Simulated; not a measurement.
# Straining NaFeN (P6_3mc): density functionals against G0W0

Aim: how the gap of NaFeN (P6_3mc) follows strain, by a semilocal functional, a hybrid and G0W0.

Program: an electronic-structure code. Level of theory: a semilocal functional, HSE06 and G0W0, plane waves, PAW. Results are calculated unless marked as measured.

This is a report of a sequence of runs, with most program output left out.

In doubt: one-shot GW on d or f shells is unsure (steps 4, 8, 12), so the values of those runs are not to be relied on.

## Step 1: Set-up

It takes space group P6_3mc (No. 186, hexagonal). Conventional cell: a = 2.979 Å, b = 2.979 Å, c = 9.678 Å, α = 90.00°, β = 90.00°, γ = 120.00°. Na has 4 N at 2.55 to 2.95 Å and 3 Fe at 2.91 Å and 6 Na at 2.98 Å nearest. Nearest to Fe lie 3 N at 1.78 Å. N has 3 Fe at 1.78 Å and 4 Na at 2.55 to 2.95 Å nearest. Farther neighbours and most contacts between anions are not listed.

The start is the Materials Project's (PBE, PBE+U or r2SCAN) relaxed structure.

## Step 2: Unstrained: relaxing the ions

A relaxation at this level of theory: leftover forces would pass straight into the levels.

This step: DFT, PBE, plane waves, PAW; PAW set soft_1.

input.yaml

```yaml
crystal:
  lattice:
    - [2.9791986867, 0.0, 0.0]
    - [-1.4895993434, 2.5800617456, 0.0]
    - [0.0, 0.0, 9.67759076]
  atoms:
    - { symbol: Na, position: [0.66666667, 0.33333333, 0.76069016] }
    - { symbol: Na, position: [0.33333333, 0.66666667, 0.26069016] }
    - { symbol: Fe, position: [0.0, 0.0, 0.51816637] }
    - { symbol: Fe, position: [0.0, 0.0, 0.01816637] }
    - { symbol: "N", position: [0.33333333, 0.66666667, 0.56578347] }
    - { symbol: "N", position: [0.66666667, 0.33333333, 0.06578347] }
kpoints:
  mp_grid: { grid: [9, 9, 2] }
hamiltonian:
  xc: pbe
  pseudopotentials: { kind: paw, paw: { folder: soft_1 } }
scf:
  occupations: { method: fermi_dirac, width: 0.02 }
relax:
  f_tol: 0.01
output:
  write_density: true
  write_potential: true
  elf: true
  volumetric_format: npy
```

Command:

```console
$ dft run input.yaml --threads 2 --pin off --max-ram 92160MiB --backend cuda --events-out ev --progress --plain --runs-dir out --devices 1 --max-vram 13GiB
```

Elapsed: 11 s, on 1 × NVIDIA H100 80GB HBM3 (shared by 6 runs) with 2 threads of AMD EPYC 7R13 (Zen 3), shared host; peak memory 0.98 GiB; 5.8 s of CPU time.

The steps of the relaxation:

| step | energy less that of the first step (eV) | largest force component (eV/Å) |
| --- | --- | --- |
| 1 | 0.0000 | 0.1088 |
| 2 | -0.0027 | 0.0246 |
| 3 | -0.0028 | 0.0085 |

The run keeps the 12 symmetry operations that it works with, so distortions that break them were not tested.

The atoms that moved most (Å):

| atom | dx | dy | dz | length |
| --- | --- | --- | --- | --- |
| Na2 | 0.000 | 0.000 | 0.017 | 0.017 |
| Na1 | 0.000 | 0.000 | 0.017 | 0.017 |
| Fe3 | 0.000 | 0.000 | -0.010 | 0.010 |
| Fe4 | 0.000 | 0.000 | -0.010 | 0.010 |
| N5 | 0.000 | 0.000 | -0.007 | 0.007 |
| N6 | 0.000 | 0.000 | -0.007 | 0.007 |

The relaxed structure:

```xyz
6
Lattice="2.9792 0.0000 0.0000 -1.4896 2.5801 0.0000 0.0000 0.0000 9.6776" Properties=species:S:1:pos:R:3 pbc="T T T"
Na    1.4896    0.8600    7.3785
Na    0.0000    1.7200    2.5397
Fe    0.0000    0.0000    5.0051
Fe    0.0000    0.0000    0.1663
N     0.0000    1.7200    5.4680
N     1.4896    0.8600    0.6292
```

## Step 3: Unstrained: PBE

input.yaml

```yaml
crystal:
  lattice:
    - [2.9791986867, 0.0, 0.0]
    - [-1.4895993434, 2.5800617456, 0.0]
    - [0.0, 0.0, 9.67759076]
  atoms:
    - { symbol: Na, position: [0.6666666667, 0.3333333333, 0.7624359066] }
    - { symbol: Na, position: [0.3333333333, 0.6666666667, 0.2624359066] }
    - { symbol: Fe, position: [0.0, 0.0, 0.5171828337] }
    - { symbol: Fe, position: [0.0, 0.0, 0.0171828337] }
    - { symbol: "N", position: [0.3333333333, 0.6666666667, 0.5650212597] }
    - { symbol: "N", position: [0.6666666667, 0.3333333333, 0.0650212597] }
kpoints:
  mp_grid: { grid: [12, 12, 4] }
  band_path:
    path:
      - [0.0, 0.0, 0.0]
      - [0.5, 0.0, 0.0]
      - [0.33333333, 0.33333333, 0.0]
      - [0.0, 0.0, 0.5]
      - [0.5, 0.0, 0.5]
      - [0.33333333, 0.33333333, 0.5]
      - [0.1666666667, 0.1666666667, 0.0]
    npoints: 1
hamiltonian:
  xc: pbe
  pseudopotentials: { kind: paw, paw: { folder: soft_1 } }
scf:
  occupations: { method: fermi_dirac, width: 0.02 }
  n_extra_bands: 6
output:
  eigenvalues: true
  forces: true
  stress: true
```

Elapsed: 11 s, on 1 × NVIDIA H100 80GB HBM3 (shared by 6 runs) with 2 threads; peak memory 0.94 GiB.

Numbers from this step:

- pressure: 3.190 GPa
- gap: 0.3358 eV
- valence top at: k = (0.167, 0.167, 0.000)
- conduction bottom at: H
- least direct gap: 0.6816 eV

The gap is indirect, with the least direct gap 0.35 eV higher.

## Step 4: Unstrained: G0W0

G0W0 replaces the xc potential by the self-energy, built once from these orbitals. Only a window of levels is corrected, while the sums run over the empty bands that the input names. This step takes PAW set soft_1 files.

This step: G0W0 on PBE, plane waves, PAW; PAW set soft_1.

input.yaml, the sections that differ from step 3:

```yaml
kpoints:
  mp_grid: { grid: [6, 6, 2] }
scf:
  occupations: { method: fixed }
gw:
  n_empty_bands: 279
  ecut_chi: 140
  qp_bands: [v2, c2]
  qp_kpoints: band_edges
  screening: { model: contour_deformation }
# crystal, hamiltonian: as in step 3
# output: removed
```

Run time: 28 s. Hardware: 1 × NVIDIA H100 80GB HBM3 (shared by 6 runs) with 2 threads; peak memory 1.4 GiB; 37 s of CPU time.

Numbers from this step:

```
bands summed                                 : 309
RPA ε∞ on this mesh (eigenvalues)            : 6.046, 33.68, 33.68
plane waves in the screening matrix          : 265
q-points in the mesh                         : 72
G0W0 gap on the mesh                         : 0.6997 eV
k of the valence top                         : 0.1667, 0.1667, 0
k of the conduction bottom                   : 0.3333, 0.3333, -0.5
starting gap on the mesh                     : 0.3350 eV
Z at the valence top                         : 0.6319
Z at the conduction bottom                   : 0.6178
least direct G0W0 gap on the computed points : 0.9868 eV
```

The gap on the mesh goes from 0.34 eV to 0.70 eV, a correction of +0.36 eV. Between the two edge states, bare exchange in place of the xc potential would open the gap by 6.34 eV, and correlation takes back 5.97 eV.

## Step 5: Unstrained: HSE06

The screened hybrid is the usual rung above semilocal functionals: a quarter of exact exchange, cut off beyond a few ångström.

This step: DFT, HSE06, plane waves, PAW; PAW set soft_1.

input.yaml: that of step 4 with these lines changed.

```diff
@@ -14,4 +14,14 @@
   mp_grid: { grid: [6, 6, 2] }
+  band_path:
+    path:
+      - [0.0, 0.0, 0.0]
+      - [0.5, 0.0, 0.0]
+      - [0.33333333, 0.33333333, 0.0]
+      - [0.0, 0.0, 0.5]
+      - [0.5, 0.0, 0.5]
+      - [0.33333333, 0.33333333, 0.5]
+      - [0.1666666667, 0.1666666667, 0.0]
+    npoints: 1
 hamiltonian:
-  xc: pbe
+  xc: hse06
   pseudopotentials: { kind: paw, paw: { folder: soft_1 } }
@@ -19,7 +29,4 @@
   occupations: { method: fixed }
-gw:
-  n_empty_bands: 279
-  ecut_chi: 140
-  qp_bands: [v2, c2]
-  qp_kpoints: band_edges
-  screening: { model: contour_deformation }
+  n_extra_bands: 6
+output:
+  eigenvalues: true
```

Run time: 30 s. Hardware: 1 × NVIDIA H100 80GB HBM3 (shared by 6 runs) with 2 threads; peak memory 1.3 GiB.

This step gave:

```yaml
gap: 1.192 eV
valence_top_at: k = (0.167, 0.167, 0.000)
conduction_bottom_at: M
least_direct_gap: 1.506 eV
exact_exchange_fraction: 0.25
```

The gap stands +0.86 eV against PBE, and the conduction bottom moves to (0.500, 0.000, 0.000).

## Step 6: Hydrostatic +2.0 %: relaxing the ions

This step: DFT, PBE, plane waves, PAW; PAW set soft_1.

The cell differs from the one that the last finished run ended in (a 2.979 → 3.039 Å, b 2.979 → 3.039 Å, c 9.678 → 9.871 Å).

input.yaml

```yaml
crystal:
  lattice:
    - [3.0387826604, 0.0, 0.0]
    - [-1.5193913302, 2.6316629805, 0.0]
    - [0.0, 0.0, 9.8711425752]
  atoms:
    - { symbol: Na, position: [0.6666666667, 0.3333333333, 0.7624359066] }
    - { symbol: Na, position: [0.3333333333, 0.6666666667, 0.2624359066] }
    - { symbol: Fe, position: [0.0, 0.0, 0.5171828337] }
    - { symbol: Fe, position: [0.0, 0.0, 0.0171828337] }
    - { symbol: "N", position: [0.3333333333, 0.6666666667, 0.5650212597] }
    - { symbol: "N", position: [0.6666666667, 0.3333333333, 0.0650212597] }
kpoints:
  mp_grid: { grid: [9, 9, 2] }
hamiltonian:
  xc: pbe
  pseudopotentials: { kind: paw, paw: { folder: soft_1 } }
scf:
  occupations: { method: fermi_dirac, width: 0.02 }
relax:
  f_tol: 0.01
```

The job ended after 5.4 s (1 × NVIDIA H100 80GB HBM3 (shared by 6 runs) with 2 threads; peak memory 0.97 GiB; 5.6 s of CPU time).

Relaxation path:

| step | energy less that of the first step (eV) | largest force component (eV/Å) |
| --- | --- | --- |
| 1 | 0.0000 | 0.5099 |
| 2 | -0.0174 | 0.0768 |
| 3 | -0.0180 | 0.0117 |
| 4 | -0.0180 | 0.0001 |

Forces are held to the 12 operations that the run works with; a distortion that breaks them can't arise in this run.

The atoms that moved most (Å):

| atom | dx | dy | dz | length |
| --- | --- | --- | --- | --- |
| Fe3 | 0.000 | 0.000 | 0.022 | 0.022 |
| Fe4 | 0.000 | 0.000 | 0.022 | 0.022 |
| N6 | 0.000 | 0.000 | -0.014 | 0.014 |
| N5 | 0.000 | 0.000 | -0.014 | 0.014 |
| Na2 | 0.000 | 0.000 | -0.008 | 0.008 |
| Na1 | 0.000 | 0.000 | -0.008 | 0.008 |

The relaxed structure:

```xyz
6
Lattice="3.0388 0.0000 0.0000 -1.5194 2.6317 0.0000 0.0000 0.0000 9.8711" Properties=species:S:1:pos:R:3 pbc="T T T"
Na    1.5194    0.8772    7.5183
Na    0.0000    1.7544    2.5827
Fe    0.0000    0.0000    5.1272
Fe    0.0000    0.0000    0.1917
N     0.0000    1.7544    5.5632
N     1.5194    0.8772    0.6276
```

## Step 7: Hydrostatic +2.0 %: PBE

input.yaml

```yaml
crystal:
  lattice:
    - [3.0387826604, 0.0, 0.0]
    - [-1.5193913302, 2.6316629805, 0.0]
    - [0.0, 0.0, 9.8711425752]
  atoms:
    - { symbol: Na, position: [0.6666666667, 0.3333333333, 0.7616428798] }
    - { symbol: Na, position: [0.3333333333, 0.6666666667, 0.2616428798] }
    - { symbol: Fe, position: [0.0, 0.0, 0.5194163868] }
    - { symbol: Fe, position: [0.0, 0.0, 0.0194163868] }
    - { symbol: "N", position: [0.3333333333, 0.6666666667, 0.5635807333] }
    - { symbol: "N", position: [0.6666666667, 0.3333333333, 0.0635807333] }
kpoints:
  mp_grid: { grid: [12, 12, 4] }
  band_path:
    path:
      - [0.0, 0.0, 0.0]
      - [0.5, 0.0, 0.0]
      - [0.33333333, 0.33333333, 0.0]
      - [0.0, 0.0, 0.5]
      - [0.5, 0.0, 0.5]
      - [0.33333333, 0.33333333, 0.5]
      - [0.1666666667, 0.1666666667, 0.0]
    npoints: 1
hamiltonian:
  xc: pbe
  pseudopotentials: { kind: paw, paw: { folder: soft_1 } }
scf:
  occupations: { method: fermi_dirac, width: 0.02 }
  n_extra_bands: 6
output:
  eigenvalues: true
  forces: true
  stress: true
```

Elapsed: 6.6 s, on 1 × NVIDIA H100 80GB HBM3 (shared by 6 runs) with 2 threads; peak memory 0.94 GiB; 6.3 s of CPU time.

Numbers from this step:

- pressure: -3.143 GPa
- gap: 0.2927 eV
- valence top at: k = (0.167, 0.167, 0.000)
- conduction bottom at: H
- least direct gap: 0.7624 eV

The gap is indirect, with the least direct gap 0.47 eV higher.

## Step 8: Hydrostatic +2.0 %: G0W0

This step: G0W0 on PBE, plane waves, PAW; PAW set soft_1.

input.yaml, the sections that differ from step 7:

```yaml
kpoints:
  mp_grid: { grid: [6, 6, 2] }
scf:
  occupations: { method: fixed }
gw:
  n_empty_bands: 279
  ecut_chi: 140
  qp_bands: [v2, c2]
  qp_kpoints: band_edges
  screening: { model: contour_deformation }
# crystal, hamiltonian: as in step 7
# output: removed
```

Elapsed: 29 s, on 1 × NVIDIA H100 80GB HBM3 (shared by 6 runs) with 2 threads; peak memory 1.4 GiB.

This step gave:

| Property | Result |
| --- | --- |
| bands summed | 309 |
| RPA ε∞ on this mesh (eigenvalues) | 6.324, 33.22, 33.22 |
| plane waves in the screening matrix | 265 |
| G0W0 gap on the mesh | 0.6434 eV |
| k of the valence top | 0.1667, 0.1667, 0 |
| k of the conduction bottom | 0.3333, 0.3333, 0 |
| starting gap on the mesh | 0.2906 eV |
| least direct G0W0 gap on the computed points | 1.053 eV |

The gap on the mesh goes from 0.29 eV to 0.64 eV, a correction of +0.35 eV. Between the two edge states, bare exchange in place of the xc potential would open the gap by 6.58 eV, and correlation takes back 6.23 eV.

## Step 9: Hydrostatic +2.0 %: HSE06

This step: DFT, HSE06, plane waves, PAW; PAW set soft_1.

input.yaml: that of step 8 with these lines changed.

```diff
@@ -14,4 +14,14 @@
   mp_grid: { grid: [6, 6, 2] }
+  band_path:
+    path:
+      - [0.0, 0.0, 0.0]
+      - [0.5, 0.0, 0.0]
+      - [0.33333333, 0.33333333, 0.0]
+      - [0.0, 0.0, 0.5]
+      - [0.5, 0.0, 0.5]
+      - [0.33333333, 0.33333333, 0.5]
+      - [0.1666666667, 0.1666666667, 0.0]
+    npoints: 1
 hamiltonian:
-  xc: pbe
+  xc: hse06
   pseudopotentials: { kind: paw, paw: { folder: soft_1 } }
@@ -19,7 +29,4 @@
   occupations: { method: fixed }
-gw:
-  n_empty_bands: 279
-  ecut_chi: 140
-  qp_bands: [v2, c2]
-  qp_kpoints: band_edges
-  screening: { model: contour_deformation }
+  n_extra_bands: 6
+output:
+  eigenvalues: true
```

Elapsed: 35 s, on 1 × NVIDIA H100 80GB HBM3 (shared by 6 runs) with 2 threads; peak memory 1.3 GiB; 44 s of CPU time.

Numbers from this step:

- gap: 1.066 eV
- valence top at: k = (0.167, 0.167, 0.000)
- conduction bottom at: M
- least direct gap: 1.282 eV

The gap stands +0.77 eV against PBE, and the conduction bottom moves to (0.500, 0.000, 0.000).

## Step 10: Hydrostatic -1.0 %: relaxing the ions

This step: DFT, PBE, plane waves, PAW; PAW set soft_1.

The cell differs from the one that the last finished run ended in (a 3.039 → 2.949 Å, b 3.039 → 2.949 Å, c 9.871 → 9.581 Å).

input.yaml

```yaml
crystal:
  lattice:
    - [2.9494066998, 0.0, 0.0]
    - [-1.4747033499, 2.5542611281, 0.0]
    - [0.0, 0.0, 9.5808148524]
  atoms:
    - { symbol: Na, position: [0.6666666667, 0.3333333333, 0.7624359066] }
    - { symbol: Na, position: [0.3333333333, 0.6666666667, 0.2624359066] }
    - { symbol: Fe, position: [0.0, 0.0, 0.5171828337] }
    - { symbol: Fe, position: [0.0, 0.0, 0.0171828337] }
    - { symbol: "N", position: [0.3333333333, 0.6666666667, 0.5650212597] }
    - { symbol: "N", position: [0.6666666667, 0.3333333333, 0.0650212597] }
kpoints:
  mp_grid: { grid: [9, 9, 2] }
hamiltonian:
  xc: pbe
  pseudopotentials: { kind: paw, paw: { folder: soft_1 } }
scf:
  occupations: { method: fermi_dirac, width: 0.02 }
relax:
  f_tol: 0.01
output:
  write_density: true
  write_potential: true
  elf: true
  volumetric_format: npy
```

Elapsed: 8.4 s, on 1 × NVIDIA H100 80GB HBM3 (shared by 6 runs) with 2 threads; peak memory 0.98 GiB.

Step by step:

| step | energy less that of the first step (eV) | largest force component (eV/Å) |
| --- | --- | --- |
| 1 | 0.0000 | 0.2836 |
| 2 | -0.0044 | 0.0736 |
| 3 | -0.0048 | 0.0071 |
| 4 | -0.0048 | 0.0071 |

Forces are held to the 12 operations that the run works with; a distortion that breaks them can't arise in this run.

The atoms that moved most (Å):

| atom | dx | dy | dz | length |
| --- | --- | --- | --- | --- |
| Fe4 | 0.000 | 0.000 | -0.011 | 0.011 |
| Fe3 | 0.000 | 0.000 | -0.011 | 0.011 |
| N5 | 0.000 | 0.000 | 0.006 | 0.006 |
| N6 | 0.000 | 0.000 | 0.006 | 0.006 |

The relaxed structure:

```cif
data_structure
_symmetry_space_group_name_H-M 'P 1'
_symmetry_Int_Tables_number 1
_cell_length_a 2.9494
_cell_length_b 2.9494
_cell_length_c 9.5808
_cell_angle_alpha 90.000
_cell_angle_beta 90.000
_cell_angle_gamma 120.000
_cell_volume 72.18
loop_
_atom_site_label
_atom_site_type_symbol
_atom_site_fract_x
_atom_site_fract_y
_atom_site_fract_z
_atom_site_occupancy
Na1 Na 0.66667 0.33333 0.76288 1
Na2 Na 0.33333 0.66667 0.26288 1
Fe3 Fe 0.00000 0.00000 0.51607 1
Fe4 Fe 0.00000 0.00000 0.01607 1
N5 N 0.33333 0.66667 0.56569 1
N6 N 0.66667 0.33333 0.06569 1
```

## Step 11: Hydrostatic -1.0 %: PBE

input.yaml

```yaml
crystal:
  lattice:
    - [2.9494066998, 0.0, 0.0]
    - [-1.4747033499, 2.5542611281, 0.0]
    - [0.0, 0.0, 9.5808148524]
  atoms:
    - { symbol: Na, position: [0.6666666667, 0.3333333333, 0.7628827761] }
    - { symbol: Na, position: [0.3333333333, 0.6666666667, 0.2628827761] }
    - { symbol: Fe, position: [0.0, 0.0, 0.5160714301] }
    - { symbol: Fe, position: [0.0, 0.0, 0.0160714301] }
    - { symbol: "N", position: [0.3333333333, 0.6666666667, 0.5656857939] }
    - { symbol: "N", position: [0.6666666667, 0.3333333333, 0.0656857939] }
kpoints:
  mp_grid: { grid: [12, 12, 4] }
  band_path:
    path:
      - [0.0, 0.0, 0.0]
      - [0.5, 0.0, 0.0]
      - [0.33333333, 0.33333333, 0.0]
      - [0.0, 0.0, 0.5]
      - [0.5, 0.0, 0.5]
      - [0.33333333, 0.33333333, 0.5]
      - [0.1666666667, 0.1666666667, 0.0]
    npoints: 1
hamiltonian:
  xc: pbe
  pseudopotentials: { kind: paw, paw: { folder: soft_1 } }
scf:
  occupations: { method: fermi_dirac, width: 0.02 }
  n_extra_bands: 6
output:
  eigenvalues: true
  forces: true
  stress: true
  write_density: true
  write_potential: true
  elf: true
  volumetric_format: npy
```

It took 5.6 s on 1 × NVIDIA H100 80GB HBM3 (shared by 6 runs) with 2 threads; peak memory 0.97 GiB.

Numbers from this step:

```
pressure             : 7.046 GPa
gap                  : 0.3456 eV
valence top at       : k = (0.167, 0.167, 0.000)
conduction bottom at : H
least direct gap     : 0.6280 eV
```

The gap is indirect, with the least direct gap 0.28 eV higher. The pressure of 7 GPa says that this functional would expand the cell; it is kept.

## Step 12: Hydrostatic -1.0 %: G0W0

This step: G0W0 on PBE, plane waves, PAW; PAW set soft_1.

input.yaml, the sections that differ from step 11:

```yaml
kpoints:
  mp_grid: { grid: [6, 6, 2] }
scf:
  occupations: { method: fixed }
gw:
  n_empty_bands: 279
  ecut_chi: 140
  qp_bands: [v2, c2]
  qp_kpoints: band_edges
  screening: { model: contour_deformation }
# crystal, hamiltonian: as in step 11
# output: removed
```

It took 27 s on 1 × NVIDIA H100 80GB HBM3 (shared by 6 runs) with 2 threads; peak memory 1.3 GiB.

Numbers from this step:

```
bands summed                                 : 309
RPA ε∞ on this mesh (eigenvalues)            : 6.009, 35.05, 35.05
plane waves in the screening matrix          : 265
G0W0 gap on the mesh                         : 0.7120 eV
k of the valence top                         : 0.1667, 0.1667, 0
k of the conduction bottom                   : 0.3333, 0.3333, -0.5
starting gap on the mesh                     : 0.3451 eV
least direct G0W0 gap on the computed points : 0.9354 eV
```

The gap on the mesh goes from 0.35 eV to 0.71 eV, a correction of +0.37 eV. Between the two edge states, bare exchange in place of the xc potential would open the gap by 6.21 eV, and correlation takes back 5.84 eV.

[end of part 1 of 3]

[Paths, hosts, dates, memory and timing lines, banners, echoed tables and standing remarks are left out of the program output.]

[Logs are printed without paths, hosts, clocks, repeated set-up lines and the standing remarks that a program may print on its own settings, such as how far it seeks lower states.]

[Runs of the session that timed out or met a known fault of the program may be left out.]

[Cells called generated may have been cut or substituted from an entry of the Crystallography Open Database or the Materials Project.]

[Hosts, paths, dates, database ids (printed as entryN), source tags and the programs' standing remarks are cut or masked in the printed files.]
